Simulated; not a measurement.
# RbMnF3: which magnetic order is lowest

Wanted: the moments of RbMnF3 and the energy of each order that was tried.

Main program and level: unnamed code; PBEsol with U = 4 eV on Mn d; plane-wave spin-polarised DFT, collinear, default PAW files, self-consistent single point.

**1. The starting structure**

It takes space group Pm-3m (No. 221, cubic). The conventional cell has a = 4.232 Å, b = 4.232 Å, c = 4.232 Å, α = 90.00°, β = 90.00°, γ = 90.00°. Nearest to Rb lie 12 F at 2.99 Å. Mn has 6 F at 2.12 Å nearest. Nearest to F lie 2 Mn at 2.12 Å and 4 Rb at 2.99 Å. Farther neighbours and most contacts between anions are not listed.

**2. Run 1 (ferro +)**

The first start has every moment pointing the same way.

input.yaml

```yaml
crystal:
  lattice:
    - [4.23247214, 0.0, 0.0]
    - [0.0, 4.23247214, 0.0]
    - [0.0, 0.0, 4.23247214]
  atoms:
    - { symbol: Rb, position: [0.0, 0.0, 0.0] }
    - { symbol: Mn, position: [0.5, 0.5, 0.5], spin: 4.5 }
    - { symbol: F, position: [0.5, 0.0, 0.5] }
    - { symbol: F, position: [0.5, 0.5, 0.0] }
    - { symbol: F, position: [0.0, 0.5, 0.5] }
magnetization:
  spin_polarized: true
kpoints:
  mp_grid: { grid: [8, 8, 8] }
hamiltonian:
  xc: pbesol
  hubbard: { sites: [{ species: Mn, l: d, u_eff: 4.0 }] }
scf:
  occupations: { method: fermi_dirac, width: 0.05 }
checkpoint:
  write: ground.run
  compress: false
  write_wavefunctions: false
  write_every: 100000
```

On the command line:

```bash
$ dft run input.yaml --threads 8 --pin off --max-ram 15360MiB --backend cpu --events-out ev --progress --plain --runs-dir out
```

Numbers of over 12 decimals in the logs are rounded to 6 here.

The program printed:

```text
Rb: projections on atomic orbitals take those of the free atom [Ar 3d10] 4s2 4p6 5s1, of charge +0.00 (hamiltonian.pseudopotentials.projection_atoms); the dataset's partial waves leave at most 2.5e-6 of an orbital's norm unspanned inside its sphere
Mn: projections on atomic orbitals take those of the free atom [Ne] 3s2 3p6 3d5 4s2, of charge +0.00 (hamiltonian.pseudopotentials.projection_atoms); the dataset's partial waves leave at most 9.0e-7 of an orbital's norm unspanned inside its sphere
F: projections on atomic orbitals take those of the free atom [He] 2s2 2p5, of charge +0.00 (hamiltonian.pseudopotentials.projection_atoms); the dataset's partial waves leave at most 1.6e-8 of an orbital's norm unspanned inside its sphere
Engine: dft, aarch64-unknown-linux-gnu
Pseudopotentials: kind: paw
Pseudopotential: Rb, paw, valence charge 9, recommended cutoff 420 eV (normal), Rb.paw
Pseudopotential: Mn, paw, valence charge 15, recommended cutoff 420 eV (normal), Mn.paw
Pseudopotential: F, paw, valence charge 7, recommended cutoff 420 eV (normal), F.paw
Functional definition: PBEsol
  exchange = pbesol_x
  correlation = pbesol_c
Crystal: 5 atoms, lattice volume = 75.820 Å³
Basis set: ecut = 420 eV, 1503 PW (Γ)
Bands: 30, of which v1, the nominal top of the filled ones, is band 23 counted from 1 (22 counted from 0)
Symmetry: 48 space group operations
Space group: Pm-3m (ITA 221), of the structure as read, at distance tolerance 4.2e-5 Å
Magnetic group: BNS 221.92 (UNI 1594), of the structure as read, at distance tolerance 4.2e-5 Å
k-points: 35 of 512
Non-local potential: Rb, projectors of the file, l = 0: 3, l = 1: 2, l = 2: 2
Non-local potential: Mn, projectors of the file, l = 0: 3, l = 1: 2, l = 2: 3, l = 3: 1
Non-local potential: F, projectors of the file, l = 0: 2, l = 1: 2, l = 2: 1
PAW form: soft (Blöchl's): semilocal exchange-correlation on the pseudo side does not see the compensation charge
PAW frozen core: Rb, regenerated for the run's functional, and the local potential with it (the file was generated under x = pbe(κ = 0.804, μ = 0.219515), c = pbe(β = 0.066725))
PAW frozen core: Mn, regenerated for the run's functional, and the local potential with it (the file was generated under x = pbe(κ = 0.804, μ = 0.219515), c = pbe(β = 0.066725))
PAW frozen core: F, regenerated for the run's functional, and the local potential with it (the file was generated under x = pbe(κ = 0.804, μ = 0.219515), c = pbe(β = 0.066725))
PAW one-centre angular grid: Rb, 110 points (default); XC on 64 Gauss nodes
PAW one-centre angular grid: Mn, 590 points (default); XC on 64 Gauss nodes
PAW one-centre angular grid: F, 110 points (default); XC on 64 Gauss nodes
Initial density: superposition of atomic densities (chi_scale 0.1, normalization cell, long waves kept (reshape's long-wave potential 0.00 eV rms))
Starting moments: Σ|m| = 4.5 μB on 1 of 5 sites
Initial wavefunctions: pseudopotential atomic-orbital guess
Functional: x = pbesol(κ = 0.804, μ = 0.123457), c = pbesol(β = 0.046)
SCF iter   1: F=—  HF=-9505.171140 eV  |F-HF|=—  |Δ(HF+E_count)|=         —  Δρ=4.01e-1 (↑1.71e-1 ↓4.01e-1)  dr2=2.32e2  dr2_m=1.25e1  M=2.171 μB ∫|m|=2.171 μB  β_m=0.30  ethr=3.10e-3  ⟨swp⟩=6.4  Hψ=9203  notcnv=0
preconditioner: auto → Kerker (q_TF=auto, 2.501 Å⁻¹)  [metal: Δε(μ)=0.005 eV  Ē_g=12.765 eV  σ=0.050 eV  W_gap=0.03  n_scr=18 (ndim 8)  ℏωp=25.2 eV  f_vac=0.004  D(μ)=10.64/eV (n_scr^D=170)]
spin=Collinear: Kerker preconditioning applied to the charge; magnetization (m = ρ↑ − ρ↓) channel mixes plain (no charge-response kernel on spin).
SCF iter   2: F=—  HF=-9490.879248 eV  |F-HF|=—  |Δ(HF+E_count)|=    1.43e1  Δρ=9.28e-2 (↑5.37e-2 ↓9.28e-2)  dr2=5.30e0  dr2_m=1.69e0  M=5.000 μB ∫|m|=5.000 μB  β_m=1.00  ethr=3.10e-3  ⟨swp⟩=4.0  Hψ=6639  notcnv=0  defer=77
preconditioner: auto → Resta (q_TF=auto, 2.501 Å⁻¹)  ε∞=4.7  [insulator: Δε(μ)=0.751 eV  Ē_g=11.890 eV  σ=0.050 eV  W_gap=1.00  n_scr=18 (ndim 8)  ℏωp=23.0 eV  f_vac=0.001  D(μ)=0.00/eV (n_scr^D=0)  ε∞_Penn≈4.7]
spin=Collinear: Resta preconditioning applied to the charge; magnetization (m = ρ↑ − ρ↓) channel mixes plain (no charge-response kernel on spin).
SCF iter   3: F=—  HF=-9489.885001 eV  |F-HF|=—  |Δ(HF+E_count)|=   9.94e-1  Δρ=3.42e-2 (↑2.79e-2 ↓3.42e-2)  dr2=1.76e0  dr2_m=2.45e-2  M=5.000 μB ∫|m|=5.003 μB  β_m=1.00  ethr=3.10e-3  ⟨swp⟩=3.3  Hψ=4894  notcnv=0  defer=101
SCF iter   4: F=—  HF=-9490.208898 eV  |F-HF|=—  |Δ(HF+E_count)|=   3.24e-1  Δρ=1.81e-2 (↑1.81e-2 ↓9.51e-3)  dr2=3.04e-1  dr2_m=6.34e-2  M=5.000 μB ∫|m|=5.003 μB  β_m=0.30  ethr=3.10e-3  ⟨swp⟩=3.4  Hψ=4902  notcnv=0  defer=127
Mixer restart at iter 4: flushing history
spin-set hold released at iteration 4 (site moments contracting): the magnetisation degrees of freedom join the quasi-Newton model from the next iteration; the mixer history was flushed
SCF iter   5: F=—  HF=-9490.420486 eV  |F-HF|=—  |Δ(HF+E_count)|=   2.12e-1  Δρ=8.36e-3 (↑8.36e-3 ↓6.01e-3)  dr2=9.87e-2  dr2_m=2.20e-2  M=5.000 μB ∫|m|=5.004 μB  β_m=0.54  ethr=6.75e-4  ⟨swp⟩=2.6  Hψ=3825  notcnv=0  defer=121
SCF iter   6: F=—  HF=-9490.691771 eV  |F-HF|=—  |Δ(HF+E_count)|=   2.71e-1  Δρ=4.00e-3 (↑4.00e-3 ↓2.89e-3)  dr2=2.44e-2  dr2_m=3.63e-3  M=5.000 μB ∫|m|=5.003 μB  β_m=0.58  ethr=2.19e-4  ⟨swp⟩=3.0  Hψ=4317  notcnv=0  defer=121
SCF iter   7: F=—  HF=-9490.699122 eV  |F-HF|=—  |Δ(HF+E_count)|=   7.35e-3  Δρ=1.06e-3 (↑1.06e-3 ↓1.02e-3)  dr2=3.82e-3  dr2_m=1.73e-4  M=5.000 μB ∫|m|=5.003 μB  β_m=0.79  ethr=5.42e-5  ⟨swp⟩=2.3  Hψ=4101  notcnv=0  defer=115
SCF iter   8: F=—  HF=-9490.699285 eV  |F-HF|=—  |Δ(HF+E_count)|=   1.64e-4  Δρ=6.14e-4 (↑6.14e-4 ↓4.46e-4)  dr2=5.66e-4  dr2_m=3.89e-5  M=5.000 μB ∫|m|=5.003 μB  β_m=0.72  ethr=8.49e-6  ⟨swp⟩=2.0  Hψ=3377  notcnv=0  defer=115
SCF iter   9: F=—  HF=-9490.699132 eV  |F-HF|=—  |Δ(HF+E_count)|=   1.53e-4  Δρ=1.32e-4 (↑1.29e-4 ↓1.32e-4)  dr2=4.88e-5  dr2_m=2.91e-6  M=5.000 μB ∫|m|=5.003 μB  β_m=0.86  ethr=1.26e-6  ⟨swp⟩=2.0  Hψ=3355  notcnv=0  defer=115
SCF iter  10: F=—  HF=-9490.699131 eV  |F-HF|=—  |Δ(HF+E_count)|=   5.51e-7  Δρ=1.89e-5 (↑1.79e-5 ↓1.89e-5)  dr2=8.02e-7  dr2_m=7.65e-8  M=5.000 μB ∫|m|=5.003 μB  β_m=0.93  ethr=1.09e-7  ⟨swp⟩=2.3  Hψ=3176  notcnv=0  defer=114
SCF iter  11: F=—  HF=-9490.699132 eV  |F-HF|=—  |Δ(HF+E_count)|=   1.03e-6  Δρ=5.73e-6 (↑5.73e-6 ↓5.02e-6)  dr2=1.09e-7  dr2_m=7.70e-10  M=5.000 μB ∫|m|=5.003 μB  β_m=0.97  ethr=2.22e-10  ⟨swp⟩=2.9  Hψ=4830  notcnv=0
SCF iter  12: F=-9490.699132 eV  HF=-9490.699132 eV  |F-HF|=6.52e-9  |Δ(HF+E_count)|=   1.63e-7  Δρ=2.25e-6 (↑2.25e-6 ↓1.08e-6)  dr2=4.86e-9  dr2_m=5.14e-10  M=5.000 μB ∫|m|=5.003 μB  ethr=2.22e-10  ⟨swp⟩=2.0  Hψ=3958  notcnv=0
SCF 1 converged in 12 iterations: F = -9490.699132 eV  dr2 = 4.86e-9
  greatest PAW one-centre occupation: 1.004 electrons in one spin orbital (limit 2), on the Mn atom at site 1 (counted from 0), in its partial waves of l = 1
SCF converged after 12 iterations
Magnetization: 5.0000 μB (25.0000 up, 20.0000 down)
Absolute magnetization: 5.0025 μB (∫|ρ↑−ρ↓|, with the PAW one-centre terms)
Spin contamination: 0.0043 ħ² per cell (⟨S²⟩ above its minimum at these occupations)
Per-site moments (μB) at R_I (Å): [(0.000897935, 1.234534), (4.230238, 0.872947378875), (0.050400, 0.872947378875), (0.050400, 0.872947378875), (0.050400, 0.872947378875)]
Free energy (F): -9490.699132 eV
Harris-Foulkes:  -9490.699132 eV  (|F-HF|=6.52e-9)
Internal energy: -9490.699132 eV  (E = F + TS)
E sigma→0 (E₀):  -9490.699132 eV
Fermi energy:    7.728780 eV
--- Per-component energies (eV) ---
  E_band       = -485.667654
  E_kinetic    = 1109.851030
  E_local      = -4943.115960  (includes V_loc(G=0)·N_el)
  E_nonlocal   = 654.225264
  E_hartree    = 1915.423720
  E_xc         = -475.007273
  E_vxc        = -581.577174  (∫ρ·V_xc dr)
  E_hubbard    = 0.429239  (on-site DFT+U / exact-exchange correction)
  E_vhub       = -9.543674  (the Hubbard potential's part of the band-sum identity)
  E_paw        = -4429.491704  (= ΣΔE_a)
  E_vpaw       = -546.360792  (= ΣTr[D̂ρ^β])
  E_aug_tail   = 0.006038  (compensation charges beyond the density's cutoff)
  E_ewald      = -3323.440135
  E_core_change = 0.420649  (= ΣΔE_core)
  E_smearing   = -0.000000  (= −TS)
  E_closure    = -0.000000  (closes the sum)
  Σ components = -9490.699132   (vs F -9490.699132, Δ=0.00e0)
Occupation matrices written to <dir>
```

The job ended after 1.7 s (8 threads of Arm Neoverse V2, shared host; peak memory 0.53 GiB).

Site moment by atom:

```csv
atom,site moment (μB)
Rb1,0.00
Mn2,4.23
F3,0.05
F4,0.05
F5,0.05
```

The run ends ferromagnetic, with moments up to 4.23 μB.

**3. Start 2: antiferro q=(0,0,1/2) +−**

Wavevectors q are in fractions of the reciprocal vectors of the first cell as typed.

Now an order with opposed moments, at the same cutoff and smearing.

To compare like with like, the orbital state of the lowest run so far is carried over.

The cell is doubled to 10 atoms to hold this order.

input.yaml

```yaml
crystal:
  lattice:
    - [4.23247214, 0.0, 0.0]
    - [0.0, 4.23247214, 0.0]
    - [0.0, 0.0, 8.46494428]
  atoms:
    - { symbol: Rb, position: [0.0, 0.0, 0.0] }
    - { symbol: Rb, position: [0.0, 0.0, 0.5] }
    - { symbol: Mn, position: [0.5, 0.5, 0.25], spin: 4.5 }
    - { symbol: Mn, position: [0.5, 0.5, 0.75], spin: -4.5 }
    - { symbol: F, position: [0.5, 0.0, 0.25] }
    - { symbol: F, position: [0.5, 0.0, 0.75] }
    - { symbol: F, position: [0.5, 0.5, 0.0] }
    - { symbol: F, position: [0.5, 0.5, 0.5] }
    - { symbol: F, position: [0.0, 0.5, 0.25] }
    - { symbol: F, position: [0.0, 0.5, 0.75] }
magnetization:
  spin_polarized: true
kpoints:
  mp_grid: { grid: [8, 8, 4] }
hamiltonian:
  xc: pbesol
  hubbard:
    occupation_matrices:
      a1_more:
        matrix:
          - [0.995, 0.0, 0.0, 0.0, 0.0]
          - [0.0, 0.998, 0.0, 0.0, 0.0]
          - [0.0, 0.0, 0.998, 0.0, 0.0]
          - [0.0, 0.0, 0.0, 0.995, 0.0]
          - [0.0, 0.0, 0.0, 0.0, 0.998]
      a1_less:
        matrix:
          - [0.069, 0.0, 0.0, 0.0, 0.0]
          - [0.0, 0.0252, 0.0, 0.0, 0.0]
          - [0.0, 0.0, 0.0252, 0.0, 0.0]
          - [0.0, 0.0, 0.0, 0.069, 0.0]
          - [0.0, 0.0, 0.0, 0.0, 0.0252]
    sites:
      - { site: 2, l: d, u_eff: 4.0, starting_ns: [{ spin: up, occupation_matrix: a1_more }, { spin: down, occupation_matrix: a1_less }] }
      - { site: 3, l: d, u_eff: 4.0, starting_ns: [{ spin: up, occupation_matrix: a1_less }, { spin: down, occupation_matrix: a1_more }] }
scf:
  occupations: { method: fermi_dirac, width: 0.05 }
  lower_state_search: "off"
checkpoint:
  write: ground.run
  compress: false
  write_wavefunctions: false
  write_every: 100000
```

The program printed:

```text
[...]
Crystal: 10 atoms, lattice volume = 151.639 Å³
Basis set: ecut = 420 eV, 2965 PW (Γ)
Bands: 60, of which v1, the nominal top of the filled ones, is band 45 counted from 1 (44 counted from 0)
Symmetry: 16 space group operations
[...]
k-points: 45 of 256
[...]
Starting moments: Σ|m| = 9 μB on 2 of 10 sites
Starting magnetic order: antiferromagnet; a translation exchanges its spin sublattices: spin-degenerate at every k-point
[...]
SCF iter   1: F=—  HF=-19010.151189 eV  |F-HF|=—  |Δ(HF+E_count)|=         —  Δρ=3.04e-1 (↑3.04e-1 ↓3.04e-1)  dr2=4.53e2  dr2_m=2.36e1  M=0.000 μB ∫|m|=3.910 μB  β_m=0.30  ethr=3.10e-3  ⟨swp⟩=6.8  Hψ=11019  notcnv=0  defer=61
[...]
SCF iter  12: F=-18981.416371 eV  HF=-18981.416371 eV  |F-HF|=1.91e-8  |Δ(HF+E_count)|=   1.73e-7  Δρ=3.49e-6 (↑3.49e-6 ↓3.49e-6)  dr2=4.03e-8  dr2_m=1.03e-9  M=0.000 μB ∫|m|=9.886 μB  ethr=1.11e-10  ⟨swp⟩=12.2  Hψ=11141  notcnv=0
SCF 1 converged in 12 iterations: F = -18981.416371 eV  dr2 = 4.03e-8
[...]
SCF converged after 12 iterations
Magnetization: 0.0000 μB (45.0000 up, 45.0000 down)
Absolute magnetization: 9.8879 μB (∫|ρ↑−ρ↓|, with the PAW one-centre terms)
[...]
Per-site moments (μB) at R_I (Å): [(1.2245546516463114e-17, 1.234534), (-1.216809987628348e-17, 1.234534), (4.223037, 0.872947378875), (-4.223037, 0.872947), (0.049203, 0.872947378875), (-0.049203, 0.872947378875), (-1.5556372186859854e-16, 0.872947), (9.049684154153767e-17, 0.872947378875), (0.049203, 0.872947378875), (-0.049203, 0.872947378875)]
Free energy (F): -18981.416371 eV
[...]
Internal energy: -18981.416371 eV  (E = F + TS)
E sigma→0 (E₀):  -18981.416371 eV
Fermi energy:    7.848436 eV
[...]
--- Specified on-site occupations, and those of the state reported ---
  electrons in the specified blocks: 10.3952 specified, 10.4098 found
  site 2 (l=d) ↓: largest change of an orbital's occupation 0.0042; electrons 0.2136 specified, 0.2184 found; spectral distance 0.0042
  site 3 (l=d) ↑: largest change of an orbital's occupation 0.0042; electrons 0.2136 specified, 0.2184 found; spectral distance 0.0042
[...]
Occupation matrices written to <dir>
```

The job ended after 4.3 s (8 threads; peak memory 1.1 GiB; 32 s of CPU time).

Site moment by atom:

```csv
atom,site moment (μB)
Rb1,0.00
Rb2,0.00
Mn3,4.22
Mn4,-4.22
F5,0.05
F6,-0.05
F7,0.00
F8,0.00
F9,0.05
F10,-0.05
```

The run ends antiferromagnetic, with moments up to 4.22 μB, 1.81 meV an atom below the first run in free energy.

**4. Start 3: antiferro q=(0,1/2,1/2) +−**

A self-consistent run from these starting moments shows which magnetic state they lead to.

To compare like with like, the orbital state of the lowest run so far is carried over.

This order needs a doubled cell of 10 atoms.

This run holds the same structure in another cell (b 4.232 → 8.465 Å, c 8.465 → 5.986 Å, α 90.0 → 45.0°).

input.yaml

```yaml
crystal:
  lattice:
    - [4.23247214, 0.0, 0.0]
    - [0.0, 8.46494428, 0.0]
    - [0.0, 4.23247214, 4.23247214]
  atoms:
    - { symbol: Rb, position: [0.0, 0.0, 0.0] }
    - { symbol: Rb, position: [0.0, 0.5, 0.0] }
    - { symbol: Mn, position: [0.5, 0.0, 0.5], spin: 4.5 }
    - { symbol: Mn, position: [0.5, 0.5, 0.5], spin: -4.5 }
    - { symbol: F, position: [0.5, 0.75, 0.5] }
    - { symbol: F, position: [0.5, 0.25, 0.5] }
    - { symbol: F, position: [0.5, 0.25, 0.0] }
    - { symbol: F, position: [0.5, 0.75, 0.0] }
    - { symbol: F, position: [0.0, 0.0, 0.5] }
    - { symbol: F, position: [0.0, 0.5, 0.5] }
magnetization:
  spin_polarized: true
kpoints:
  mp_grid: { grid: [8, 4, 8] }
hamiltonian:
  xc: pbesol
  hubbard:
    occupation_matrices:
      a1_more:
        matrix:
          - [0.9944, 0.0, 0.0, 0.0, 0.0]
          - [0.0, 0.998, 0.0, 0.0, 0.0]
          - [0.0, 0.0, 0.998, 0.0, 0.0]
          - [0.0, 0.0, 0.0, 0.995, 0.0]
          - [0.0, 0.0, 0.0, 0.0, 0.998]
      a1_less:
        matrix:
          - [0.0732, 0.0, 0.0, 0.0, 0.0]
          - [0.0, 0.0256, 0.0, 0.0, 0.0]
          - [0.0, 0.0, 0.0256, 0.0, 0.0]
          - [0.0, 0.0, 0.0, 0.0689, 0.0]
          - [0.0, 0.0, 0.0, 0.0, 0.0251]
    sites:
      - { site: 2, l: d, u_eff: 4.0, starting_ns: [{ spin: up, occupation_matrix: a1_more }, { spin: down, occupation_matrix: a1_less }] }
      - { site: 3, l: d, u_eff: 4.0, starting_ns: [{ spin: up, occupation_matrix: a1_less }, { spin: down, occupation_matrix: a1_more }] }
scf:
  occupations: { method: fermi_dirac, width: 0.05 }
  lower_state_search: "off"
checkpoint:
  write: ground.run
  compress: false
  write_wavefunctions: false
  write_every: 100000
```

The program printed:

```text
[...]
Free energy (F): -18981.432933 eV
[...]
Internal energy: -18981.432933 eV  (E = F + TS)
E sigma→0 (E₀):  -18981.432933 eV
Fermi energy:    7.662483 eV
[...]
--- Specified on-site occupations, and those of the state reported ---
  electrons in the specified blocks: 10.4036 specified, 10.4174 found
[...]
Occupation matrices written to <dir>
[key lines of the parts left out:]
SCF converged after 13 iterations
Magnetization: 0.0000 μB (45.0000 up, 45.0000 down)
```

Wall time 6.9 s (8 threads); peak memory 1.4 GiB.

Site moment by atom:

```csv
atom,site moment (μB)
Rb1,0.00
Rb2,0.00
Mn3,4.22
Mn4,-4.22
F5,0.00
F6,0.00
F7,0.00
F8,0.00
F9,0.05
F10,-0.05
```

The run ends antiferromagnetic, with moments up to 4.22 μB, 3.47 meV an atom below the first run in free energy.

**5. Start 4: antiferro q=(1/2,1/2,1/2) +−**

The density is converged from the given moments; the state reached depends on that start.

The shells start from the occupation matrices of the lowest run so far, in the hope that the orders share one orbital state.

This order needs a doubled cell of 10 atoms.

This run holds the same structure in another cell (a 4.232 → 8.465 Å, b 8.465 → 5.986 Å, α 45.0 → 60.0°, β 90.0 → 45.0°, γ 90.0 → 45.0°).

input.yaml

```yaml
crystal:
  lattice:
    - [8.46494428, 0.0, 0.0]
    - [4.23247214, 4.23247214, 0.0]
    - [4.23247214, 0.0, 4.23247214]
  atoms:
    - { symbol: Rb, position: [0.0, 0.0, 0.0] }
    - { symbol: Rb, position: [0.5, 0.0, 0.0] }
    - { symbol: Mn, position: [0.75, 0.5, 0.5], spin: 4.5 }
    - { symbol: Mn, position: [0.25, 0.5, 0.5], spin: -4.5 }
    - { symbol: F, position: [0.0, 0.0, 0.5] }
    - { symbol: F, position: [0.5, 0.0, 0.5] }
    - { symbol: F, position: [0.0, 0.5, 0.0] }
    - { symbol: F, position: [0.5, 0.5, 0.0] }
    - { symbol: F, position: [0.5, 0.5, 0.5] }
    - { symbol: F, position: [0.0, 0.5, 0.5] }
magnetization:
  spin_polarized: true
kpoints:
  mp_grid: { grid: [4, 8, 8] }
hamiltonian:
  xc: pbesol
  hubbard:
    occupation_matrices:
      a1_more:
        matrix:
          - [0.9943, 0.0, 0.0, -0.0002, 0.0]
          - [0.0, 0.998, 0.0, 0.0, 0.0]
          - [0.0, 0.0, 0.998, 0.0, 0.0]
          - [-0.0002, 0.0, 0.0, 0.9945, 0.0]
          - [0.0, 0.0, 0.0, 0.0, 0.998]
      a1_less:
        matrix:
          - [0.074, 0.0, 0.0, 0.0018, 0.0]
          - [0.0, 0.0255, 0.0, 0.0, 0.0]
          - [0.0, 0.0, 0.0259, 0.0, 0.0]
          - [0.0018, 0.0, 0.0, 0.0719, 0.0]
          - [0.0, 0.0, 0.0, 0.0, 0.0255]
    sites:
      - { site: 2, l: d, u_eff: 4.0, starting_ns: [{ spin: up, occupation_matrix: a1_more }, { spin: down, occupation_matrix: a1_less }] }
      - { site: 3, l: d, u_eff: 4.0, starting_ns: [{ spin: up, occupation_matrix: a1_less }, { spin: down, occupation_matrix: a1_more }] }
scf:
  occupations: { method: fermi_dirac, width: 0.05 }
  lower_state_search: "off"
checkpoint:
  write: ground.run
  compress: false
  write_wavefunctions: false
  write_every: 100000
```

The program printed:

```text
[...]
Crystal: 10 atoms, lattice volume = 151.639 Å³
Basis set: ecut = 420 eV, 2975 PW (Γ)
Bands: 60, of which v1, the nominal top of the filled ones, is band 45 counted from 1 (44 counted from 0)
Symmetry: 8 space group operations
k-points: 63 of 256
[...]
Starting moments: Σ|m| = 9 μB on 2 of 10 sites
[...]
Free energy (F): -18981.447706 eV
[...]
Internal energy: -18981.447706 eV  (E = F + TS)
E sigma→0 (E₀):  -18981.447706 eV
Fermi energy:    7.388225 eV
[...]
--- Specified on-site occupations, and those of the state reported ---
  electrons in the specified blocks: 10.4112 specified, 10.4246 found
[...]
Occupation matrices written to <dir>
[key lines of the parts left out:]
SCF converged after 12 iterations
Magnetization: 0.0000 μB (45.0000 up, 45.0000 down)
```

It took 6.2 s on 8 threads; peak memory 1.4 GiB.

The run ends antiferromagnetic, with moments up to 4.21 μB, 4.94 meV an atom below the first run in free energy.

[end of part 1 of 2]

[Logs and program files are shortened in this print: banners, set-up blocks, solver, clock and traceback lines can be left out without a mark of their own.]

[Logs are printed without paths, hosts, clocks, repeated set-up lines and the standing remarks that a program may print on its own settings, such as how far it seeks lower states.]

[Hosts, paths, dates, database ids (printed as entryN), source tags and the programs' standing remarks are cut or masked in the printed files.]

[Where a cell is said to come from a database of computed structures, the database is the Materials Project.]
